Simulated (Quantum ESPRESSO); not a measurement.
## MgS (Niningerite): vibrational entropy S against temperature, fitted and tested on a withheld row

System: MgS (Niningerite), 1 Mg and 1 S in the cell, space group Fm-3m. Cell as run: a = 3.629, b = 3.629, c = 3.629 Å, angles 60.0, 60.0, 60.0°, 2 atoms. From the study “MgS (Niningerite): phonons by linear response”.

Method: DFT LDA, scalar-relativistic, plane waves, PseudoDojo norm-conserving pseudopotentials (Quantum ESPRESSO 7.5). Settings shared by all rows: cutoff 92 Ry, 8×8×8 k-mesh, fixed occupations, 4×4×4 q-mesh, acoustic sum rule “simple”, DOS mesh 15×15×15. These are harmonic frequencies at zero temperature: anharmonic shifts and linewidths and thermal expansion are left out.

Harmonic thermodynamic functions per atom, summed over the density of states scaled to three modes an atom; melting is ignored.

Results; the value marked ? is withheld:

```tsv
temperature (K)	vibrational entropy S (J/mol-atom/K)
0	0.00
50	0.83
100	5.39
200	16.39
300	25.00
400	31.61
500	36.91
600	?
700	45.06
800	48.34
900	51.23
1000	53.83
```

Q: Choose a law, fit it, and give the withheld vibrational entropy S (temperature = 600 K).

**Law.** At high temperature the harmonic entropy is S = 3R [ln(T/θ₀) + 1] + b/T², with kθ₀ the geometric mean of ħω, so S − 3R ln T is a straight line in 1/T² (3R = 24.943 J/(mol K), T in K). Only rows from 300 K up are used. In symbols, S − 3R ln T = c0 + c1 (10⁴/T²), with vibrational entropy S in J/mol-atom/K.

**Fit.** Least squares on 7 rows: the means are 0.0388556 for 10⁴/T² and -118.125 for S − 3R ln T; the sums about the means are Sxx = 0.00819644 and Sxy = 0.0973933. So c1 = Sxy/Sxx = 11.8824 and c0 = -118.125 − c1 × 0.0388556 = -118.586.

```tsv
temperature (K)	10⁴/T²	S − 3R ln T	computed	fit	computed − fit
300	0.11111	-117.2717	25.00	25.006	-0.006
400	0.0625	-117.8375	31.61	31.604	0.006
500	0.04	-118.1035	36.91	36.903	0.007
700	0.020408	-118.3462	45.06	45.063	-0.003
800	0.015625	-118.3969	48.34	48.337	0.003
900	0.012346	-118.4449	51.23	51.236	-0.006
1000	0.01	-118.4729	53.83	53.836	-0.006
```

The intercept is 3R (1 − ln θ₀), so θ₀ = exp(1 − c0/3R) = 316 K, or 219 cm⁻¹.

**Prediction.** At temperature = 600 K, 10⁴/T² = 0.027778, the fit gives S − 3R ln T = -118.2559, so the law predicts 41.305 J/mol-atom/K. The computed value is 41.31 J/mol-atom/K, within one unit of its last digit of the prediction. The row lies between fitted rows, so this is an interpolation.

Measured cost of this study's runs, whether or not they are used above (LDA, MgS, 2 atoms, k-mesh 8×8×8, cutoff 92 Ry), on shared hosts:

| program | run | q-mesh | hardware | wall time |
| --- | --- | --- | --- | --- |
| Quantum ESPRESSO's pw.x | SCF | – | 4 MPI ranks of Intel Xeon at 2.70GHz | 14 s |
| Quantum ESPRESSO's ph.x | phonons by linear response | 4×4×4 | 4 MPI ranks of Intel Xeon at 2.70GHz | 58 min |
| Quantum ESPRESSO's matdyn.x | phonon density of states | 4×4×4 | 1 thread of Intel Xeon at 2.70GHz | 4.8 s |

Each time is that of one step. Some steps read the files of earlier runs, which need not all be listed here.

[Host names and launcher messages were left out of these logs when they were recorded.]

[Logs are printed without paths, hosts, clocks, repeated set-up lines and the standing remarks that a program may print on its own settings, such as how far it seeks lower states.]

[Hosts, paths, dates, database ids (printed as entryN), source tags and the programs' standing remarks are cut or masked in the printed files.]
